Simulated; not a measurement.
# What other settings do to the phonons of TmB2 (P6/mmm)

Aim: a phonon run on TmB2 (P6/mmm) at the usual settings, then tests of other inputs against it.

Main program and level: unnamed code; DFT PBEsol, scalar-relativistic, plane waves, PAW.

In doubt: a part-filled 4f shell, where there is one, can sit in one of many states, so energies may not be the lowest and differences between runs may mislead; derivatives with an open 4f shell can jump between states, which bears on forces and vibrations.

## Step 1: Set-up

The structure is hexagonal, space group P6/mmm (No. 191). The conventional cell has a = 3.207 Å, b = 3.207 Å, c = 3.785 Å, α = 90.00°, β = 90.00°, γ = 120.00°. Nearest to Tm lie 12 B at 2.65 Å. Nearest to B lie 3 B at 1.85 Å and 6 Tm at 2.65 Å. Farther neighbours are not listed.

Structure file:

```cif
data_structure
_symmetry_space_group_name_H-M 'P 1'
_symmetry_Int_Tables_number 1
_cell_length_a 3.2065
_cell_length_b 3.2065
_cell_length_c 3.7852
_cell_angle_alpha 90.000
_cell_angle_beta 90.000
_cell_angle_gamma 120.000
_cell_volume 33.70
loop_
_atom_site_label
_atom_site_type_symbol
_atom_site_fract_x
_atom_site_fract_y
_atom_site_fract_z
_atom_site_occupancy
Tm1 Tm 0.00000 0.00000 0.00000 1
B2 B 0.33333 0.66667 0.50000 1
B3 B 0.66667 0.33333 0.50000 1
```

## Step 2: Zone-centre response

The cell comes from relaxations at this level that are not shown. The zone centre comes first: it holds the modes that light can see, as far as symmetry allows. No field response is asked, since the mesh shows no gap.

Contents of input.yaml:

```yaml
crystal:
  lattice:
    - [3.2065218239, 0.0, 0.0]
    - [-1.6032609119, 2.7769293573, 0.0]
    - [0.0, 0.0, 3.7851884356]
  atoms:
    - { symbol: Tm, position: [0.0, 0.0, 0.0], spin: 1.68 }
    - { symbol: B, position: [0.3333333333, 0.6666666667, 0.5] }
    - { symbol: B, position: [0.6666666667, 0.3333333333, 0.5] }
kpoints:
  mp_grid: { grid: [15, 15, 12] }
hamiltonian:
  xc: pbesol
scf:
  occupations: { method: gaussian, width: 0.15 }
output:
  eigenvalues: true
  populations: true
magnetization:
  spin_polarized: true
phonons:
  method: dfpt
```

Started as:

```console
> dft run input.yaml --threads 4 --pin off --max-ram 14336MiB --backend cpu --events-out ev --progress --plain --runs-dir out
```

Numbers of over 12 decimals in the logs are rounded to 6 here.

What it wrote:

```text
Tm: projections on atomic orbitals take those of the free atom [Kr 4d10] 4f13 5s2 5p6 5d0 6s2, of charge +0.00 (hamiltonian.pseudopotentials.projection_atoms); the dataset's partial waves leave at most 2.0e-4 of an orbital's norm unspanned inside its sphere
zone centre: on kpoints.mp_grid the ground state, and the responses unless they are solved on pairs of k-points, stand on 448 of the mesh's 2700 k-points, reduced under 4 symmetry operations, with k and −k counted as one. Each operation leaves every solved displacement unchanged or reverses it
Engine: dft, aarch64-unknown-linux-gnu
Pseudopotentials: kind: paw
Pseudopotential: Tm, paw, valence charge 23, recommended cutoff 420 eV (normal), Tm.paw
Pseudopotential: B, paw, valence charge 3, recommended cutoff 420 eV (normal), B.paw
Functional definition: PBEsol
  exchange = pbesol_x
  correlation = pbesol_c
Crystal: 3 atoms, lattice volume = 33.704 Å³
Basis set: ecut = 420 eV, 661 PW (Γ), exchange–correlation on 48×48×54 points (8 copies of the dense FFT grid, shifted against one another)
Bands: 20, of which v1, the nominal top of the filled ones, is band 15 counted from 1 (14 counted from 0)
Symmetry: 24 space group operations
Space group: P6/mmm (ITA 191), of the structure as read, at distance tolerance 3.2e-5 Å
Magnetic group: BNS 191.233 (UNI 1463), of the structure as read, at distance tolerance 3.2e-5 Å
k-points: 189 of 2700
Non-local potential: Tm, projectors of the file, l = 0: 3, l = 1: 2, l = 2: 2, l = 3: 3
Non-local potential: B, projectors of the file, l = 0: 2, l = 1: 2, l = 2: 1
PAW form: soft (Blöchl's): semilocal exchange-correlation on the pseudo side does not see the compensation charge
PAW frozen core: Tm, regenerated for the run's functional, and the local potential with it (the file was generated under x = pbe(κ = 0.804, μ = 0.219515), c = pbe(β = 0.066725))
PAW frozen core: B, regenerated for the run's functional, and the local potential with it (the file was generated under x = pbe(κ = 0.804, μ = 0.219515), c = pbe(β = 0.066725))
PAW one-centre angular grid: Tm, 590 points (default); XC on 64 Gauss nodes
PAW one-centre angular grid: B, 110 points (default); XC on 64 Gauss nodes
Initial density: superposition of atomic densities (chi_scale 0.1, normalization cell, long waves kept (reshape's long-wave potential 0.00 eV rms))
Starting moments: Σ|m| = 1.68 μB on 1 of 3 sites
Initial wavefunctions: pseudopotential atomic-orbital guess
Functional: x = pbesol(κ = 0.804, μ = 0.123457), c = pbesol(β = 0.046)
SCF 1 converged in 20 iterations: F = -13102.374288 eV  dr2 = 5.68e-9
  greatest PAW one-centre occupation: 0.991 electrons in one spin orbital (limit 2), on the Tm atom at site 0 (counted from 0), in its partial waves of l = 0
Symmetry: 4 space group operations
k-points: 728 of 2700
Initial density: read from a saved state, or passed on in memory by an earlier SCF of this step, an earlier step, the calling program or the single point that the run made first
Starting moments: Σ|m| = 1.68 μB on 1 of 3 sites; this step starts from the density that it was given
Initial wavefunctions: those read from a saved state, or passed on in memory by an earlier step or the calling program
SCF 2 converged in 6 iterations: F = -13102.374760 eV  dr2 = 2.93e-8
a single point of the input's cell can leave the moments in the input for a lower state (scf.lower_state_search): this run first made a single point of its cell. This run's own SCFs start from the density of the state that the single point found, with the moments in the input. The single point stayed on the moments in the input.
k-points: 448 of 2700 (irreducible under 4 space group operations, time reversal used)
Stability of the state it starts from, as read at its close in the collinear treatment: not read negative (Ritz values of 1 − χ₀K, real part plus size of imaginary part, from 0.17 to 0.33, by its mixing steps under the symmetry group of the SCF that read it); its run was given moments
iter 1 solved again at ethr=2.33e-8 eV; its pass at ethr=3.10e-3 eV (dr2=6.75e-6 eV) is discarded
SCF iter   1: F=—  HF=-13102.374288 eV  |F-HF|=—  |Δ(HF+E_count)|=         —  Δρ=7.33e-7 (↑2.52e-7 ↓7.33e-7)  dr2=2.13e-10  dr2_m=5.48e-11  M=1.530 μB ∫|m|=1.621 μB  β_m=0.65  ethr=2.33e-8  ⟨swp⟩=5.3  Hψ=167148  notcnv=0
eigensolver tolerance schedule: the retry pair's looser diagonalisation over-reported the residual by 31738.63 of it (diagonalisation noise at 0.31 of the residual, at the tolerance the schedule requests for it); recorded, not acted on — ethr = c·dr2/N_el stays at c = 1.0e-1
preconditioner: auto → none  [metal: Δε(μ)=0.000 eV  Ē_g=11.529 eV  σ=0.150 eV  W_gap=0.00  n_scr=8 (ndim 8)  ℏωp=33.2 eV  f_vac=0.000  D(μ)=9.07/eV (n_scr^D=200)]
SCF iter   2: F=—  HF=-13102.374288 eV  |F-HF|=—  |Δ(HF+E_count)|=   1.07e-7  Δρ=7.34e-7 (↑4.01e-7 ↓7.34e-7)  dr2=6.40e-10  dr2_m=2.14e-11  M=1.530 μB ∫|m|=1.621 μB  β_m=0.30  ethr=1.00e-12  ⟨swp⟩=4.6  Hψ=59368  notcnv=0
SCF iter   3: F=—  HF=-13102.374288 eV  |F-HF|=—  |Δ(HF+E_count)|=  1.76e-10  Δρ=3.86e-7 (↑1.42e-7 ↓3.86e-7)  dr2=1.58e-11  dr2_m=1.44e-11  M=1.530 μB ∫|m|=1.621 μB  β_m=0.44  ethr=1.00e-12  ⟨swp⟩=2.0  Hψ=30839  notcnv=0
SCF iter   4: F=—  HF=-13102.374288 eV  |F-HF|=—  |Δ(HF+E_count)|=  8.37e-11  Δρ=2.56e-7 (↑1.11e-7 ↓2.56e-7)  dr2=3.46e-11  dr2_m=7.57e-12  M=1.530 μB ∫|m|=1.621 μB  β_m=0.46  ethr=1.00e-12  ⟨swp⟩=2.6  Hψ=28433  notcnv=0
SCF iter   5: F=—  HF=-13102.374288 eV  |F-HF|=—  |Δ(HF+E_count)|=  3.64e-11  Δρ=2.72e-7 (↑8.69e-8 ↓2.72e-7)  dr2=5.02e-11  dr2_m=4.75e-12  M=1.530 μB ∫|m|=1.621 μB  β_m=0.50  ethr=1.00e-12  ⟨swp⟩=1.1  Hψ=18019  notcnv=0
SCF iter   6: F=—  HF=-13102.374288 eV  |F-HF|=—  |Δ(HF+E_count)|=    0.00e0  Δρ=1.53e-7 (↑5.66e-8 ↓1.53e-7)  dr2=1.30e-11  dr2_m=2.23e-12  M=1.530 μB ∫|m|=1.621 μB  β_m=0.75  ethr=1.00e-12  ⟨swp⟩=1.0  Hψ=17946  notcnv=0
SCF iter   7: F=—  HF=-13102.374288 eV  |F-HF|=—  |Δ(HF+E_count)|=  3.64e-12  Δρ=6.06e-8 (↑1.19e-8 ↓6.06e-8)  dr2=1.27e-12  dr2_m=3.35e-13  M=1.530 μB ∫|m|=1.621 μB  β_m=0.88  ethr=1.00e-12  ⟨swp⟩=1.0  Hψ=17954  notcnv=0
SCF iter   8: F=—  HF=-13102.374288 eV  |F-HF|=—  |Δ(HF+E_count)|=    0.00e0  Δρ=1.88e-8 (↑6.56e-9 ↓1.88e-8)  dr2=2.97e-14  dr2_m=4.46e-14  M=1.530 μB ∫|m|=1.621 μB  β_m=0.80  ethr=1.00e-12  ⟨swp⟩=1.0  Hψ=17951  notcnv=0
SCF iter   9: F=-13102.374288 eV  HF=-13102.374288 eV  |F-HF|=3.64e-12  |Δ(HF+E_count)|=    0.00e0  Δρ=6.34e-8 (↑8.71e-9 ↓6.34e-8)  dr2=5.98e-13  dr2_m=3.11e-13  M=1.530 μB ∫|m|=1.621 μB  ethr=1.00e-12  ⟨swp⟩=5.8  Hψ=96846  notcnv=0
SCF 3 converged in 9 iterations: F = -13102.374288 eV  dr2 = 5.98e-13
DFPT response loops at Γ: preconditioner auto → Kerker (q_TF=auto, 2.661 Å⁻¹) (partly filled bands, converged f_vac=0.000); β = 1.00, the filter's whole step (`scf.mixing.beta` (0.30) is not read by the response loops under this deck's `scf.mixing.preconditioner`; to damp them name `kerker` or `kerker_dos`, under which they read `scf.mixing.beta`, and type it under 1.00, their step now; both keys bind the ground state too); Broyden in place of MSR1
SCF converged after 9 iterations
Magnetization: 1.5299 μB (15.2650 up, 13.7350 down)
Absolute magnetization: 1.6190 μB (∫|ρ↑−ρ↓|, with the PAW one-centre terms)
Spin contamination: 0.0662 ħ² per cell (⟨S²⟩ above its minimum at these occupations)
Per-site moments (μB) at R_I (Å): [(1.526967, 1.092087), (0.012979, 0.763656), (0.012979, 0.763656)]
Free energy (F): -13102.374288 eV
Harris-Foulkes:  -13102.374288 eV  (|F-HF|=3.64e-12)
Internal energy: -13102.272261 eV  (E = F + TS)
E sigma→0 (E₀):  -13102.323275 eV
Entropy (-TS):   -0.102027 eV (-34.009 meV/atom)
Fermi energy:    14.796743 eV
--- Per-component energies (eV) ---
  E_band       = 147.090498
  E_kinetic    = 466.375695
  E_local      = -5735.902827  (includes V_loc(G=0)·N_el)
  E_nonlocal   = 1474.397815
  E_hartree    = 2416.599535
  E_xc         = -236.845998
  E_vxc        = -281.572040  (∫ρ·V_xc dr)
  E_paw        = -7572.818591  (= ΣΔE_a)
  E_vpaw       = -609.407226  (= ΣTr[D̂ρ^β])
  E_aug_tail   = -0.000057  (compensation charges beyond the density's cutoff)
  E_ewald      = -3915.155125
  E_core_change = 1.077293  (= ΣΔE_core)
  E_smearing   = -0.102027  (= −TS)
  E_closure    = 0.000000  (closes the sum)
  Σ components = -13102.374288   (vs F -13102.374288, Δ=0.00e0)
--- Band table (eV; the first three rows and the last of 896) ---
  k-point 0 ↑: bands = [... 11 lower, 13.6916, 14.1150, 14.2369, 14.3120, 14.3120, 21.2189, 21.2189, 21.4300, ... 1 higher]
  k-point 1 ↑: bands = [... 11 lower, 13.4802, 13.6916, 14.3877, 14.3877, 15.0779, 20.7556, 20.7556, 21.0425, ... 1 higher]
  k-point 2 ↑: bands = [... 11 lower, 13.4921, 13.6916, 14.5932, 14.5932, 15.9922, 19.8603, 19.8603, 20.5768, ... 1 higher]
  k-point 447 ↓: bands = [... 11 lower, 14.4119, 14.6460, 14.7005, 14.8185, 15.0538, 21.1819, 22.1507, 22.8464, ... 1 higher]
--- Phonons (Γ-DFPT): 4 representative perturbations + reference, on 448 of 2700 k-points (Σ response iterations 14) ---
  k mesh reduced under 4 symmetry operations, with k and −k counted as one. Each operation leaves every solved displacement unchanged or reverses it
  ASR residual: 2.889e-4 → 0.000e0 eV/Å²; symmetrization residual: 1.450e-6 eV/Å²
  ASR residual per site (eV/Å²): 2.89e-4 1.47e-6 1.47e-6
  Γ frequencies (cm⁻¹): 0.00 0.00 0.00 297.10 297.10 359.09 583.63 625.43 625.43
  non-analytic LO–TO correction: not included (Born effective charges unavailable; polar crystals: no LO–TO splitting at Γ)
--- Löwdin populations: 3 sites ---
  site symbol       q [e]    m [muB]
     0     Tm     22.7911     1.4360
     1      B      3.0915     0.0445
     2      B      3.0915     0.0445
  spilling = 0.000893 (of n_electrons = 29.000000)
```

Elapsed: 4.6 min, on 4 threads of Arm Neoverse N1, shared host; peak memory 2.9 GiB; 17 min of CPU time.

The column dr2 measures how far the density is from self-consistency, as an energy; F and HF (Harris–Foulkes) agree once it is small.

This step gave:

```yaml
magnetization: 1.530 μB
absolute_magnetization: 1.619 μB
site_moments: 1.527, 0.01298, 0.01298 μB
volume_per_atom: 11.23 Å³
gap_on_the_k_mesh: 0 eV
sum_rule_residual_before_enforcement: 2.89e-4 eV/Å²
point_group: 6/mmm
highest_optical_mode_at_the_zone_centre_no_lo_to_term: 625.4 cm⁻¹
lowest_optical_zone_centre_mode: 297.1 cm⁻¹
```

Patterns of degenerate modes are one choice out of their space. The modes at Γ (shares of kinetic energy by element, %):

```csv
mode,frequency (cm⁻¹),symmetry,Tm %,B %
1,0.0,acoustic,89,11
2,0.0,acoustic,89,11
3,0.0,acoustic,89,11
4,297.1,E1u,11,89
5,297.1,E1u,11,89
6,359.1,A2u,11,89
7,583.6,B1g,0,100
8,625.4,E2g,0,100
9,625.4,E2g,0,100
```

Displacements in mode 5 (297.1 cm⁻¹), the largest set to 1:
```
Tm1  0.00 -0.13  0.00
B2   0.00  1.00  0.00
B3   0.00  1.00  0.00
```

Displacements in mode 8 (625.4 cm⁻¹), the largest set to 1:
```
Tm1  0.00  0.00  0.00
B2   0.00 -1.00  0.00
B3   0.00  1.00  0.00
```

Before it was imposed, the acoustic sum rule was missed by 2.9e-4 eV/Å². Small misses are needed for a sound result but don't prove that mesh and cutoff are converged. The lowest optical mode is real, 297 cm⁻¹.

## Step 3: Response at finite wavevector

Stability and thermal properties need the whole zone. Linear response on a 2×2×2 q mesh gives force constants as far as a supercell of that size would.

input.yaml, the sections that differ from step 2:

```yaml
kpoints:
  mp_grid: { grid: [16, 16, 12] }
phonons:
  method: dfpt
  qmesh: [2, 2, 2]
  temperatures: { t_max: 1000, t_step: 50 }
  qpath:
    path:
      - [[0.0, 0.0, 0.0], [0.5, 0.0, 0.0], [0.33333333, 0.33333333, 0.0], [0.0, 0.0, 0.0], [0.0, 0.0, 0.5], [0.5, 0.0, 0.5], [0.33333333, 0.33333333, 0.5], [0.0, 0.0, 0.5]]
      - [[0.5, 0.0, 0.5], [0.5, 0.0, 0.0]]
      - [[0.33333333, 0.33333333, 0.5], [0.33333333, 0.33333333, 0.0]]
    npoints: 10
# crystal, hamiltonian, scf, output, magnetization: as in step 2
```

What it wrote:

```text
Warning: phonons: the dynamical matrix that this run interpolates holds no multipole term above the dipole-dipole one, and a site of this crystal is no centre of inversion, so its interpolated transverse optical and acoustic branches and sound speeds can stay off near Gamma, and the density of states and the thermodynamics with them. What a run solves at a wave vector of phonons.qpoints, Gamma apart, where the deck admits one, is free of this, and under fd what a larger phonons.supercell samples
[...]
Crystal: 3 atoms, lattice volume = 33.704 Å³
Basis set: ecut = 420 eV, 661 PW (Γ), exchange–correlation on 48×48×54 points (8 copies of the dense FFT grid, shifted against one another)
Bands: 20, of which v1, the nominal top of the filled ones, is band 15 counted from 1 (14 counted from 0)
Symmetry: 24 space group operations
[...]
k-points: 210 of 3072
[...]
Starting moments: Σ|m| = 1.68 μB on 1 of 3 sites
[...]
SCF 1 converged in 20 iterations: F = -13102.374278 eV  dr2 = 5.41e-10
[...]
Symmetry: 4 space group operations
k-points: 826 of 3072
[...]
SCF 2 converged in 6 iterations: F = -13102.374742 eV  dr2 = 1.34e-8
[...]
SCF iter  10: F=-13102.374278 eV  HF=-13102.374278 eV  |F-HF|=3.64e-12  |Δ(HF+E_count)|=  3.64e-12  Δρ=3.04e-8 (↑3.73e-9 ↓3.04e-8)  dr2=1.68e-13  dr2_m=7.53e-14  M=1.530 μB ∫|m|=1.620 μB  ethr=1.00e-12  ⟨swp⟩=5.4  Hψ=41480  notcnv=0
SCF 3 converged in 10 iterations: F = -13102.374278 eV  dr2 = 1.68e-13
[...]
SCF iter   3: F=-13102.374278 eV  HF=-13102.374278 eV  |F-HF|=2.00e-11  |Δ(HF+E_count)|=  2.55e-11  Δρ=1.94e-7 (↑6.63e-8 ↓1.94e-7)  dr2=8.86e-12  dr2_m=1.65e-12  M=1.530 μB ∫|m|=1.620 μB  ethr=1.00e-12  ⟨swp⟩=5.0  Hψ=35773  notcnv=0
SCF 4 converged in 3 iterations: F = -13102.374278 eV  dr2 = 8.86e-12
phonons: the bands overlap, so this run is a metal and interpolates without the dipole-dipole term. If the crystal is really an insulator or semiconductor, its LO-TO splitting is missing
NSCF: frozen V_eff on 210 k-points
[...]
DFPT response loops at q = (0, 0, 0) (fractional): preconditioner auto → Kerker (q_TF=auto, 2.661 Å⁻¹) (partly filled bands, converged f_vac=0.000); β = 1.00, the filter's whole step (`scf.mixing.beta` (0.30) is not read by the response loops under this deck's `scf.mixing.preconditioner`; to damp them name `kerker` or `kerker_dos`, under which they read `scf.mixing.beta`, and type it under 1.00, their step now; both keys bind the ground state too); Broyden in place of MSR1
[...]
SCF converged after 10 iterations
Magnetization: 1.5302 μB (15.2651 up, 13.7349 down)
Absolute magnetization: 1.6182 μB (∫|ρ↑−ρ↓|, with the PAW one-centre terms)
[...]
Per-site moments (μB) at R_I (Å): [(1.527113, 1.092087), (0.012912, 0.763656), (0.012912, 0.763656)]
Free energy (F): -13102.374278 eV
[...]
Internal energy: -13102.272521 eV  (E = F + TS)
E sigma→0 (E₀):  -13102.323400 eV
Entropy (-TS):   -0.101757 eV (-33.919 meV/atom)
Fermi energy:    14.796753 eV
[...]
--- Band table (eV; the first three rows and the last of 420) ---
  k-point 0 ↑: bands = [... 11 lower, 13.6916, 14.1148, 14.2370, 14.3120, 14.3120, 21.2190, 21.2190, 21.4297, ... 1 higher]
  k-point 1 ↑: bands = [... 11 lower, 13.4803, 13.6916, 14.3877, 14.3877, 15.0778, 20.7555, 20.7555, 21.0425, ... 1 higher]
  k-point 2 ↑: bands = [... 11 lower, 13.4922, 13.6916, 14.5931, 14.5931, 15.9921, 19.8602, 19.8602, 20.5769, ... 1 higher]
  k-point 209 ↓: bands = [... 11 lower, 14.3850, 14.6812, 14.6826, 14.8151, 14.8237, 21.5412, 23.3508, 23.7875, ... 1 higher]
--- Phonons (Γ-DFPT): 4 representative perturbations + reference (Σ response iterations 14) ---
  ASR residual: 2.639e-5 → 0.000e0 eV/Å²; symmetrization residual: 1.584e-6 eV/Å²
  ASR residual per site (eV/Å²): 2.64e-5 1.61e-6 1.61e-6
  Γ frequencies (cm⁻¹): 0.00 0.00 0.00 296.55 296.55 359.18 585.56 620.38 620.38
--- Phonons (arbitrary-q DFPT): 4 irreducible q on the 2×2×2 mesh ---
  q = [0.0000, 0.0000, 0.0000] (star 1, of the zone-centre solve; hermiticity 3.44e-7, symmetrization 5.39e-11): -0.00 0.00 0.00 296.55 296.55 359.18 585.56 620.38 620.38
  q = [0.0000, 0.0000, -0.5000] (star 1, 4 solved perturbations in 1442 linear systems a pass and spin channel, the states on 511 of 3072 k-point pairs; hermiticity 3.09e-8, symmetrization 1.55e-8): 119.43 119.43 154.80 270.19 270.19 392.39 546.08 589.19 589.19
  q = [0.0000, -0.5000, 0.0000] (star 3, 6 solved perturbations on 511 of 3072 k-point pairs; hermiticity 1.40e-8, symmetrization 3.35e-10): 115.75 127.68 163.05 409.66 445.84 523.56 594.15 598.58 664.16
[...]
sum rule: each row above includes the acoustic sum rule's correction from the zone centre's row sums; it moved no ω² by more than (0.21 cm⁻¹)²
  mesh force constants: q→R imaginary residual 1.86e-17; ASR residual 2.639e-5 → 0.000e0 eV/Å²; symmetrization residual 1.066e-14 eV/Å²
  interpolated dispersion: 93 rows × 9 modes
  density of states and harmonic sums: on the 22×22×16 q-mesh, interpolated from the force constants of a 2×2×2 supercell (no non-analytic term)
  largest difference from the sums on the solved wave vectors: F 6.66e-2 eV, S 9.89e-5 and C_V 3.23e-5 eV/K
  zero-point energy: 0.215759 eV/cell   skipped modes (ω ≤ 0): 3   left out of the sums: 4.30e-5 of the cell's modes: C_V's classical limit lies that fraction below 3 k_B per atom; for a crystal, a wire or a layer, F and S can be off by more, and a phonons.interpolated_qmesh denser along its periods is the remedy for the sampling
--- Löwdin populations: 3 sites ---
  site symbol       q [e]    m [muB]
     0     Tm     22.7910     1.4363
     1      B      3.0916     0.0445
     2      B      3.0916     0.0445
  spilling = 0.000893 (of n_electrons = 29.000000)
```

The job ended after 14 min (4 threads; peak memory 3.2 GiB).

This step gave:

* absolute magnetization: 1.618 μB
* site moments: 1.527, 0.01291, 0.01291 μB
* sum-rule residual before enforcement: 2.64e-5 eV/Å²
* lowest frequency on the path: 0 cm⁻¹
* highest frequency on the path or at a solved wavevector: 668.3 cm⁻¹
* mean frequency: 386.7 cm⁻¹
* highest optical mode at the zone centre (no LO-TO term): 620.4 cm⁻¹
* lowest optical zone-centre mode: 296.6 cm⁻¹
* lowest mode on the q mesh (acoustic modes at Γ apart): 115.8 cm⁻¹
* edges of the widest gap between branches, on path and mesh: 163.1, 270.2 cm⁻¹

Frequencies (cm⁻¹) solved at each irreducible wavevector; negative means imaginary. Frequencies by wavevector, by row:

```csv
q in reciprocal lattice units,star,mode 1,mode 2,mode 3,mode 4,mode 5,mode 6,mode 7,mode 8,mode 9
0 0 0,1,0,0,0,296.6,296.6,359.2,585.6,620.4,620.4
0 0 -0.5,1,119.4,119.4,154.8,270.2,270.2,392.4,546.1,589.2,589.2
0 -0.5 0,3,115.8,127.7,163.1,409.7,445.8,523.6,594.1,598.6,664.2
0 -0.5 -0.5,3,119.3,119.9,142.9,422.5,452.2,508.4,580.2,592.5,653.6
```

Symmetry leaves 4 wavevectors to solve. The lowest mode among them, the acoustic zeros apart, lies at q = (0, -0.5, 0) and is real, 116 cm⁻¹.

(Continued in part 2 of 2.)

[Logs are printed without paths, hosts, clocks, repeated set-up lines and the standing remarks that a program may print on its own settings, such as how far it seeks lower states.]

[Hosts, paths, dates, database ids (printed as entryN), source tags and the programs' standing remarks are cut or masked in the printed files.]
